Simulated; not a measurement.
## How Bi2Se3 (Paraguanajuatite) absorbs and reflects light

Aim: the dielectric function of Bi2Se3 (Paraguanajuatite), and the optical constants that follow from it.

Calculated with an electronic-structure code; DFT, LDA, plane-wave PAW, default files, scalar-relativistic, independent-particle optical response without local fields.

**Measured values to reproduce.**

For Bi2Se3, rhombohedral alpha (bulk crystal), “Pressure-induced phase transition in Bi2Se3 at 3 GPa: electronic topological transition or not?” (2016, arxiv:1602.05854) quotes earlier work: band gap (bulk band gap, quoted from earlier experiment) about 0.35 eV [literature value quoted in passing; method, temperature and doping not given].

Report form: the programs' logs are mostly left out.

### 1. The starting structure

The structure is trigonal, space group R-3m (No. 166). The conventional cell has a = 4.143 Å, b = 4.143 Å, c = 28.636 Å, α = 90.00°, β = 90.00°, γ = 120.00°. Nearest to Bi lie 6 Se at 2.85 to 3.07 Å. Nearest to Se lie 3 Bi at 2.85 Å. Nearest to Se lie 6 Bi at 3.07 Å. Farther neighbours and most contacts between anions are not listed.

### 2. Ground state and bands

The self-consistent density comes first; it also tells whether there is a gap, which decides the occupations and the need for a Drude term.

This step: DFT, LDA, plane-wave PAW, default files, scalar-relativistic, ground state.

input.yaml reads:

```yaml
crystal:
  lattice:
    - [2.0715, 1.1959810826, 9.5453333333]
    - [-2.0715, 1.1959810826, 9.5453333333]
    - [0.0, -2.3919621653, 9.5453333333]
  atoms:
    - { symbol: Bi, position: [0.5992, 0.5992, 0.5992] }
    - { symbol: Bi, position: [0.4008, 0.4008, 0.4008] }
    - { symbol: Se, position: [0.7883, 0.7883, 0.7883] }
    - { symbol: Se, position: [0.2117, 0.2117, 0.2117] }
    - { symbol: Se, position: [0.0, 0.0, 0.0] }
kpoints:
  mp_grid: { grid: [7, 7, 7] }
  band_path:
    path:
      - [[0.0, 0.0, 0.0], [0.5, 0.0, 0.0], [0.5, 0.17713253, -0.17713253]]
      - [[0.82286747, 0.5, 0.17713253], [0.5, 0.5, 0.5], [0.0, 0.0, 0.0], [0.33856627, 0.0, -0.33856627]]
      - [[0.66143373, 0.33856627, 0.0], [0.5, 0.5, 0.0], [0.66143373, 0.66143373, 0.17713253], [0.5, 0.5, 0.5]]
      - [[0.5, 0.0, 0.0], [0.82286747, 0.33856627, 0.33856627]]
    npoints: 5
scf:
  occupations: { method: fermi_dirac, width: 0.05 }
  n_extra_bands: 9
hamiltonian:
  xc: lda
  pseudopotentials: { kind: paw }
output:
  forces: true
  stress: true
  populations: true
  write_bands: true
```

Launch:

```
dft run input.yaml --threads 4 --pin off --max-ram 8192MiB --backend cpu --events-out ev --progress --plain --runs-dir out
```

Elapsed: 16 s, on 4 threads of Intel Xeon at 2.50GHz (Skylake/Cascade Lake), shared host; peak memory 0.63 GiB.

Read-outs, printed or worked out from the files:

| Quantity | Value |
| --- | --- |
| free energy | -40323.2926 eV |
| Fermi energy | 8.798 eV |
| electrons | 78 |
| symmetry operations | 12 |
| pressure | -1.818 GPa |
| volume | 141.9 Å³ |
| gap on the path | 0.09766 eV |
| least direct gap on the path | 0.09766 eV |

The gap, 0.10 eV, is so small that the occupations stay smeared, and the carriers that the smearing makes get a Drude term. The cell is left with a pressure of -1.8 GPa and forces up to 0.13 eV/Å, as it stands unrelaxed at this level.

The electronic bands at the labelled points (eV, zero at the Fermi level; v1 is the highest filled band, c1 the lowest empty one):

```
          point     v4     v3     v2     v1    c1    c2    c3    c4
              Γ  -1.90  -1.23  -1.23  -0.05  0.05  1.28  1.28  2.00
0.40 of the way  -1.55  -1.30  -1.17  -0.62  1.22  1.64  2.07  2.31
              L  -3.07  -2.21  -1.25  -0.60  0.69  1.82  2.83  3.05
0.40 of the way  -2.48  -2.13  -1.89  -1.21  1.82  2.31  3.06  3.23
             B1  -2.71  -1.93  -1.11  -0.75  1.53  2.11  2.75  3.67
      jump to B  -2.71  -1.93  -1.11  -0.75  1.53  2.11  2.75  3.67
0.40 of the way  -1.82  -1.56  -1.28  -1.03  1.89  2.08  2.26  2.67
              Z  -1.64  -1.40  -1.40  -0.55  0.52  1.60  1.60  1.92
0.40 of the way  -1.74  -1.32  -1.32  -0.42  0.41  1.47  1.47  1.95
              Γ  -1.90  -1.23  -1.23  -0.05  0.05  1.28  1.28  2.00
0.60 of the way  -2.94  -1.43  -1.09  -0.64  1.41  1.84  2.28  3.31
              X  -3.06  -1.78  -1.28  -0.73  1.53  2.39  2.49  3.92
      jump to Q  -3.06  -1.78  -1.28  -0.73  1.53  2.39  2.49  3.92
0.40 of the way  -3.26  -1.28  -0.80  -0.57  1.23  1.47  2.12  3.90
              F  -1.97  -1.94  -1.66  -1.05  1.22  1.84  2.50  2.86
0.60 of the way  -2.27  -1.63  -1.61  -1.12  1.22  1.85  2.39  2.85
             P1  -2.47  -1.54  -1.44  -1.21  1.19  1.92  2.26  2.85
0.40 of the way  -2.39  -1.44  -1.29  -0.63  1.00  1.93  2.24  2.82
              Z  -1.64  -1.40  -1.40  -0.55  0.52  1.60  1.60  1.92
      jump to L  -3.07  -2.21  -1.25  -0.60  0.69  1.82  2.83  3.05
0.40 of the way  -2.95  -1.96  -1.31  -0.78  0.85  1.90  2.60  2.93
              P  -2.47  -1.54  -1.44  -1.21  1.19  1.92  2.26  2.85
```

### 3. Spectrum

The spectrum is a sum over vertical transitions between filled and empty bands at the fixed density, so many empty bands are needed.

This step: DFT, LDA, plane-wave PAW, default files, scalar-relativistic, independent-particle optical response without local fields.

input.yaml, the sections that differ from step 2:

```yaml
kpoints:
  mp_grid: { grid: [7, 7, 7] }
scf:
  occupations: { method: fermi_dirac, width: 0.05 }
output:
  optics:
    e_range: [0, 14]
    de: 0.05
    sigma: 0.1
    drude_damping: 0.05
    nscf_kmesh: { grid: [6, 6, 6] }
    bands: { spectra_wanted_up_to: 14 }
# crystal, hamiltonian: as in step 2
```

Run time: 6.7 min. Hardware: 4 threads; peak memory 1.7 GiB.

This step gave:

- main peak of the optical conductivity above 1 eV, first axis: 2.205 eV
- Drude plasma energy, first axis: 0.1700 eV
- bands summed: 89
- spectra valid up to: 22.69 eV
- program's estimate of the k-sum error in Im epsilon: 0.12 %
- electrons in the f-sum: 40.72

The Im ε by photon energy; read off at these points:

```
photon energy (eV)  E ∥ x or y  E ∥ z
              0.50        1.68   1.23
              1.00        5.11   4.59
              1.50        17.2   13.2
              2.00        54.0   25.2
              2.10        55.9   31.9
              2.35        48.9   53.8
              2.50        40.2   50.5
              3.00        23.7   33.4
              3.50        12.0   16.9
              4.00        6.72   7.44
              4.50        4.67   4.21
              5.00        3.09   2.64
              5.50        2.97   1.09
              6.00        2.86   1.15
              6.50        2.99   1.26
              7.00        2.55   1.90
              7.50        7.24   4.78
              8.00        3.90   4.27
              8.50        3.03   5.16
              9.00        2.78   3.40
              9.50        2.28   2.56
             10.00        1.88   2.29
             10.50        1.46   1.64
             11.00        1.40   1.55
             11.50        1.43   1.55
             12.00        1.41   1.33
             12.50        1.19   1.11
             13.00       0.897   1.01
             13.50       0.806  0.891
             14.00       0.716  0.724
```

Re ε against photon energy:

```
photon energy (eV)  E ∥ x or y   E ∥ z
               0.5        29.1    25.4
               1.0        32.0    31.4
               1.5        45.2    29.4
               2.0        27.9    37.6
               2.5       -10.9    4.63
               3.0       -13.5   -11.5
               3.5       -12.4   -16.3
               4.0       -8.79   -12.3
               4.5       -5.63   -7.96
               5.0       -3.82   -5.34
               5.5       -2.00   -3.30
               6.0       -1.39   -1.35
               6.5      -0.195   0.103
               7.0       0.902    2.12
               7.5      -0.302    1.78
               8.0       -2.48  -0.266
               8.5       -1.74   -1.65
               9.0       -1.90   -2.07
               9.5       -1.58   -1.57
              10.0       -1.39   -1.57
              10.5       -1.12   -1.27
              11.0      -0.735  -0.907
              11.5      -0.698  -0.825
              12.0      -0.695  -0.891
              12.5      -0.757  -0.684
              13.0      -0.672  -0.636
              13.5      -0.483  -0.536
              14.0      -0.333  -0.440
```

The loss function −Im 1/ε at q → 0 has structure finer than the step of the table below, so its rows give means over 0.5 eV, whole bins alone (the curve runs from 0.3 to 14 eV). Peaks (eV: height): E ∥ x or y 6.85: 0.389; E ∥ z 6.40: 0.829.

The loss function −Im 1/ε at q → 0 by energy loss; means over each step:

```
energy loss (eV)  E ∥ x or y    E ∥ z
             1.0     0.00448  0.00506
             1.5     0.00743   0.0116
             2.0      0.0146   0.0123
             2.5      0.0236   0.0197
             3.0      0.0323   0.0267
             3.5      0.0407   0.0307
             4.0      0.0560   0.0365
             4.5      0.0868   0.0511
             5.0       0.131   0.0709
             5.5       0.229    0.102
             6.0       0.298    0.385
             6.5       0.349    0.733
             7.0       0.318    0.290
             7.5       0.148    0.186
             8.0       0.185    0.215
             8.5       0.246    0.185
             9.0       0.254    0.220
             9.5       0.300    0.278
            10.0       0.341    0.298
            10.5       0.429    0.376
            11.0       0.547    0.479
            11.5       0.561    0.496
            12.0       0.571    0.524
            12.5       0.599    0.640
            13.0       0.726    0.715
            13.5       0.924    0.828
```

Reflectivity at normal incidence against photon energy; read off at these points:

```
photon energy (eV)  E ∥ x or y (%)  E ∥ z (%)
              0.50            47.3       44.8
              1.00            49.3       48.9
              1.50            56.6       49.9
              2.00            64.5       56.5
              2.50            68.9       66.2
              3.00            68.7       68.0
              3.50            70.8       73.2
              3.60            71.0       74.0
              4.00            70.0       76.6
              4.50            63.8       74.8
              5.00            60.0       72.5
              5.35            48.7       78.9
              5.50            44.1       76.5
              6.00            37.7       50.1
              6.50            25.6       15.6
              7.00            15.9       9.92
              7.50            37.7       24.4
              7.90            46.9       32.4
              8.00            46.2       30.2
              8.50            41.2       40.1
              9.00            43.6       43.7
              9.50            41.9       40.6
             10.00            41.6       41.8
             10.30            42.8       44.8
             10.50            40.7       41.6
             11.00            33.0       35.4
             11.50            31.9       33.8
             12.00            32.0       37.1
             12.50            35.7       34.8
             13.00            38.2       35.0
             13.50            34.0       34.0
             14.00            30.4       34.3
```

Refractive index n and extinction k against photon energy:

```
photon energy (eV)  n, E ∥ x or y  k, E ∥ x or y  n, E ∥ z  k, E ∥ z
                 1           5.68          0.450      5.62     0.409
                 2           6.66           4.05      6.44      1.96
                 3           2.63           4.51      3.45      4.83
                 4           1.07           3.15      1.02      3.65
                 5          0.739           2.09     0.554      2.38
                 6          0.946           1.51     0.461      1.25
                 7           1.34          0.950      1.57     0.603
                 8           1.04           1.88      1.42      1.51
                 9          0.857           1.62     0.976      1.74
                10          0.689           1.37     0.775      1.47
                11          0.650           1.08     0.666      1.16
                12          0.661           1.06     0.597      1.12
                13          0.474          0.947     0.529     0.957
                14          0.478          0.749     0.451     0.802
```

From ε follow the optical constants at some laser and lamp lines:

```
wavelength (nm)  n xy   k xy  R (%) xy  1/α xy   n z    k z  R (%) z   1/α z
           1550  5.58  0.342      48.6  361 nm  5.30  0.189     46.7  652 nm
           1064  5.94  0.470      50.9  180 nm  5.69  0.736     49.7  115 nm
            532  4.87  5.122      67.9  8.3 nm  6.35  4.187     64.5   10 nm
            450  3.04  4.623      67.8  7.7 nm  4.11  4.762     66.3  7.5 nm
            365  1.72  3.992      70.5  7.3 nm  2.15  4.586     72.2  6.3 nm
            308  1.04  3.117      70.0  7.9 nm  0.99  3.610     76.7  6.8 nm
            193  1.14  1.237      25.4   12 nm  0.74  0.810     19.7   19 nm
```

In reflection the computed colour is light grey: x = 0.305, y = 0.327, luminous reflectivity 65 %.

### 4. Summary of results

| Quantity | Value |
| --- | --- |
| gap on the path | 0.0977 eV |
| least direct gap on the path | 0.0977 eV |
| main peak of the optical conductivity above 1 eV, first axis | 2.20 eV |
| Drude plasma energy, first axis | 0.170 eV |

In words: At this level (LDA, independent particles) Bi2Se3 is a semimetal or has a tiny gap, with few carriers whose number hangs on mesh and smearing, and a Drude plasma energy of 0.2 eV along x, 0.2 eV along y and 0.1 eV along z; it reflects 67 % at 550 nm for E ∥ x. Along x the bare Drude plasma energy is 0.2 eV; Re ε first rises through zero at 6.80 eV, higher, since interband strength adds to the carriers'. Im ε is 2.6 there, so the loss peak at that energy is weak. In reflection the computed colour is light grey: x = 0.305, y = 0.327, luminous reflectivity 65 %. In the base run ε includes the program's bounded estimate of what the bands above those summed add. The carriers' damping of 0.05 eV is typed, not computed; at 0.8 eV the carriers give 0 % of Im ε along the first axis; the rest comes from the sum over bands, which at low energy also holds close bands and the noise of the mesh. Spin-orbit coupling is left out although heavy atoms are present. The gap is so small that the smearing puts carriers across it; at a true gap they would be absent, and excitons are missing too. The Fermi-Dirac width of 0.05 eV acts as an electron temperature of 580 K in the carriers' term.

Calculation against experiment:

| quantity | measured | LDA |
| --- | --- | --- |
| band gap (least gap) (eV) | 0.35 | 0.10 (-0.25 eV) |

Measured values from arxiv:1602.05854 (2016).

How well it matches: The band gap is off by -0.25 eV. Spin-orbit coupling, left out here, can change the gap with such heavy elements. Zero-point and thermal motion shift the measured gap. No cell relaxation is part of this session.

[Logs are printed without paths, hosts, clocks, repeated set-up lines and the standing remarks that a program may print on its own settings, such as how far it seeks lower states.]

[Hosts, paths, dates, database ids (printed as entryN), source tags and the programs' standing remarks are cut or masked in the printed files.]
